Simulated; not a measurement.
# GaN (P6_3mc): Sb_N, q = −1, part 3 of 3

Aim: the structure, spin and electronic states of Sb_N in GaN (P6_3mc) with charge −1. The model is a cell of 72 host atoms with 1 N taken out and 1 Sb put in.

Plane-wave PAW DFT, r2SCAN; relaxation and single points of a defect supercell at fixed charge in a uniform background.

So far: Set-up; Relaxing the atoms, r2SCAN; Levels and charges at this geometry.

## Step 3: Levels and charges at this geometry (continued)

Level of this step: plane-wave PAW DFT, r2SCAN; single point of a charged defect supercell on the structure relaxed with r2SCAN; PAW set soft_1.

Electrostatic potential energy in the ac plane at fractional y = 0.444, through the centre, with atoms of Ga and N and Sb within 0.45 Å of it. With pseudopotentials it is smooth inside the atoms' cores, unlike the true potential.

Ten even steps from '_' (-28 eV) to '@' (42 eV), each cell a mean:
```
========--____::========++--____..============____..==
++++++++::____..==++++++++--______==++++++++--______==
++++++++==::::--++++++++++==::..--++++++++++++::..--++
++++++++========++++++++++++======++++++++++++======++
++++++====**##++==++++++++==++**====++++++++==**##++==
==++++==**@@@@##==++++++==++@@@@%%==++++++==++@@@@%%==
++++++==++%%@@**==++++++==++@@@@##==++++++====%%@@##==
++++++++==========++++++++====++====++++++++==========
++++++++++++++++++++++++++++====++++++++++++++++++++++
++++++++++++++++++++++++++++++++++++++++++++++++++++++
++====++++++++++++++++++++++++++++++++++++++++++++++++
========++====++++==++++++--::..::==++++==++++++==++++
========--____::++++++++--..______::==++++++==..__..==
++++++++::____..++++++++--________..==++++++==______--
++++++++==::..==++++++++==..______::++++++++++::..::++
++++++++++======++++++++++==::::--==++++++++++======++
++++++++==****++==++++++++++======++++++++====****++==
++++++==++@@@@%%==++++++++==++**====++++++==++@@@@%%==
++++++==++%%@@##==++++++==++@@@@%%==++++++==++%%@@##==
++++++++==========++++++==++@@@@##==++++++++==========
++++++++++++++++++++++++++====++====++++++++++++++++++
++++++++++++++++++++++++++++====++++++++++++++++++++++
++====++++++++++++++++++++++++++++++++++++++++++++++++
========++====++++======++++====++++========++====++++
```
Columns run along a (9.5 Å; values clipped at the 3rd and 97th percentile), rows up along c (10.4 Å). Atoms in or near the plane, at fractional coordinates: Ga at (0.22, 0.25), N at (0.21, 0.44), Ga at (0.22, 0.75), N at (0.22, 0.94), Ga at (0.56, 0.20), Sb at (0.56, 0.43), Ga at (0.56, 0.75), N at (0.56, 0.94), Ga at (0.89, 0.25), N at (0.90, 0.44), Ga at (0.89, 0.75), N at (0.89, 0.94).

Valence density in the ac plane at fractional y = 0.444, through the centre, with atoms of Ga and N and Sb within 0.45 Å of it. It is the smooth field of the valence electrons, not physical close to the nuclei.

Ten steps, logarithmic in the rise over the least value, from '_' (0 e/Å³) to '@' (32 e/Å³), each cell a mean:
```
........--======::........--======::........--======::
..____..--++++==::..____..--++++==::..____..--==++==::
______..::====--..______..::--==--..________::--==--..
________..::::..__________..::::....________..::::::..
________::++++--..________..====--..________::==++==..
..__....==@@@@**::..__....--%%@@**::..__....--%%@@##::
........--####++::........--##%%**::........::**%%**::
..........::::..............::--::............::::....
__..__________________________________________________
______________________________________________________
____________________________....______________________
..........::::....____....::::--::......__....::::::..
......::--====--::..__..::==****++--....__..::======::
..__..::==++++==::____..::++##%%**--..____..--==++==--
______..::====--..______..--****++::..______::--==--::
________..::::..________....::--::..________..::::::..
________::==++--..________....::....________::==++--..
..____..--%%@@##::________..--==--..______..==%%@@##::
........--##%%**::........--%%@@**::........--##%%++::
..........::--::..........--%%@@**::..........::::::..
__....______________........----::........____________
______________________________________________________
______________________________________________________
..........::::::............::::::............::::::..
```
Columns run along a (9.5 Å), rows up along c (10.4 Å). Atoms in or near the plane, at fractional coordinates: Ga at (0.22, 0.25), N at (0.21, 0.44), Ga at (0.22, 0.75), N at (0.22, 0.94), Ga at (0.56, 0.20), Sb at (0.56, 0.43), Ga at (0.56, 0.75), N at (0.56, 0.94), Ga at (0.89, 0.25), N at (0.90, 0.44), Ga at (0.89, 0.75), N at (0.89, 0.94).

From the caveats of place-levels on the r2SCAN run of this state at a 2×2×2 shifted mesh, each cut to its opening words:

- charge −1 (1 μB): it parts from the run at its places by a charge that spreads by about 3 Å along one vector (1.4 Å or more is wide), by its potential at epsilon [5.83, 5.83, [...]
- charge −1 (1 μB): a band-filling correction moves a carrier to the host's band edge, which changes its energy by -1.259 eV
- charge −1 (1 μB): its displacements don't fall off away from the defect: farther atoms stand 0.032 Å off the host's places
- charge −1 (1 μB): its moments are held at its close (magnetization.spin_locking), by a field of 0.258 eV a Bohr magneton, and its energy and levels are of the state that this [...]
- charge −1 (1 μB): flagged: stability check not made

## Step 4: Summary of results

```
charge                                                                 : −1
total moment                                                           : 1.00 μB, locked in the input
energy gained in the first finished relaxation of this state as set up : 10.73 eV, from the randomly displaced start
largest displacement from the ideal sites                              : 0.49 Å
neighbours of Sb35                                                     : Ga 2.35, Ga 2.36, Ga 2.36, Ga 2.38, Ga 3.25, N 3.25, N 3.26, N 3.26, N 3.26, N 3.26, N 3.27, N 3.27, N 3.28, N 3.29 Å
move of Sb35 off its site                                              : 0.07 Å
states at the filling edge                                             : highest filled above lowest empty
```

What this shows: At charge −1 the cell relaxes by 10.73 eV from its start (a figure that depends in part on that start) in its first finished relaxation; after the last one (r2SCAN) atoms stand up to 0.49 Å from the ideal sites. place-levels (r2SCAN) holds charge −1 at 1 μB, and puts (0/−1) at 2.39 eV (with band filling) above the valence top, with a gap of 2.35 eV. The energy fell by 10.729 eV from the randomly displaced start; against the sites as typed, Ga33 ends farthest off, by 0.49 Å. Against a neutral run at the same places, place-levels reads the difference in charge as wide (3.01 Å where it is widest against the cell, wide from 1.43 Å); the carrier so read can be that of either run. Under r2SCAN at a 2×2×2 shifted mesh, the highest filled level lies above the lowest empty one, over k-points or spin channels, under a smearing of 0.01 eV. Under r2SCAN at a 2×2×2 shifted mesh, the place-levels run that reads this state adds a band-filling term of -1.26 eV, which it does where it finds carriers beyond a band edge of the host. Under r2SCAN the spin or a carrier reads as spread out; as far as it is, those hyperfine couplings shrink as the cell grows and aren't those of a centre alone. Keep in mind: r2SCAN makes the gap too small and tends to spread out bound carriers; spin–orbit coupling, which can matter with heavy atoms, is left out.

Measured cost of this study's runs, whether or not they are used above:

| run | level | formula | atoms | charge | k-mesh | cutoff | hardware | runs | wall time |
| --- | --- | --- | --- | --- | --- | --- | --- | --- | --- |
| relaxation of atoms | r2SCAN, spin-polarised | Ga36SbN35 | 72 | -1 to +1 | 1×1×1 | 500 eV | 4 threads of Arm Neoverse V1, shared host | 2 | 8.9 to 10 min each |
| relaxation of atoms | r2SCAN | Ga36SbN35; GaN | 72 | 0 | 1×1×1 | 500 eV | 4 threads of Arm Neoverse V1, shared host | 2 | 2.9 to 3.7 min each |
| write-host-input (post-processing) | r2SCAN | GaN | 4 | 0 | – | – | 4 threads of Arm Neoverse V1, shared host | 2 | 0.65 to 0.86 s each |
| relaxation of atoms and bands | r2SCAN | GaN | 4 | 0 | 3×3×2 | 500 eV | 4 threads of Arm Neoverse V1, shared host | 1 | 7.4 s |
| SCF and fields at the nuclei, from a saved state | r2SCAN, spin-polarised | Ga36SbN35 | 72 | -1 to +1 | 2×2×2 | 500 eV | 4 threads of Arm Neoverse V1, shared host | 2 | 8.9 min to 1.9 h each |
| SCF, from a saved state | r2SCAN | Ga36SbN35 | 72 | 0 | 2×2×2 | 500 eV | 4 threads of Arm Neoverse V1, shared host | 3 | 3.1 to 3.8 min each |
| SCF and bands | r2SCAN | GaN | 4 | 0 | 6×6×4 | 500 eV | 4 threads of Arm Neoverse V1, shared host | 1 | 5.9 s |
| place-levels (post-processing) | r2SCAN | Ga36SbN35 | 72 | 0 | – | – | 4 threads of Arm Neoverse V1, shared host | 2 | 0.13 to 0.42 s each |
| cell relaxation | r2SCAN | GaN | 4 | 0 | 10×10×6 | 500 eV | 4 threads of Arm Neoverse V1, shared host | 1 | 11 s |
| DFPT phonons | PBEsol | GaN | 4 | 0 | 9×9×5 | 420 eV | 4 threads of Arm Neoverse V1, shared host | 1 | 56 s |
| SCF | r2SCAN | GaN | 4 to 72 | 0 | 1×1×1 to 10×10×6 | 500 eV | 4 threads of Arm Neoverse V1, shared host | 2 | 3.1 to 29 s each |
| relaxation of atoms | r2SCAN | N | 2 | 0 | 1×1×1 | 500 eV | 2 threads of Arm Neoverse V2, overloaded host | 1 | 44 s |
| cell relaxation | r2SCAN | Sb; Ga | 2 to 4 | 0 | 10×10×9 to 11×11×11 | 500 eV | 2 threads of Arm Neoverse V2, shared host | 2 | 73 s to 2.4 min each |

Each time is that of one step. Some steps read the files of earlier runs, which need not all be listed here.

[Logs are printed without paths, hosts, clocks, repeated set-up lines and the standing remarks that a program may print on its own settings, such as how far it seeks lower states.]

[Hosts, paths, dates, database ids (printed as entryN), source tags and the programs' standing remarks are cut or masked in the printed files.]

[A defect's name tells the site on which it was built; relaxed atoms can leave that site.]

[For some hosts the program warned that the k-mesh of the response run may be too coarse for force constants and the static dielectric constant; such warnings are not shown here.]
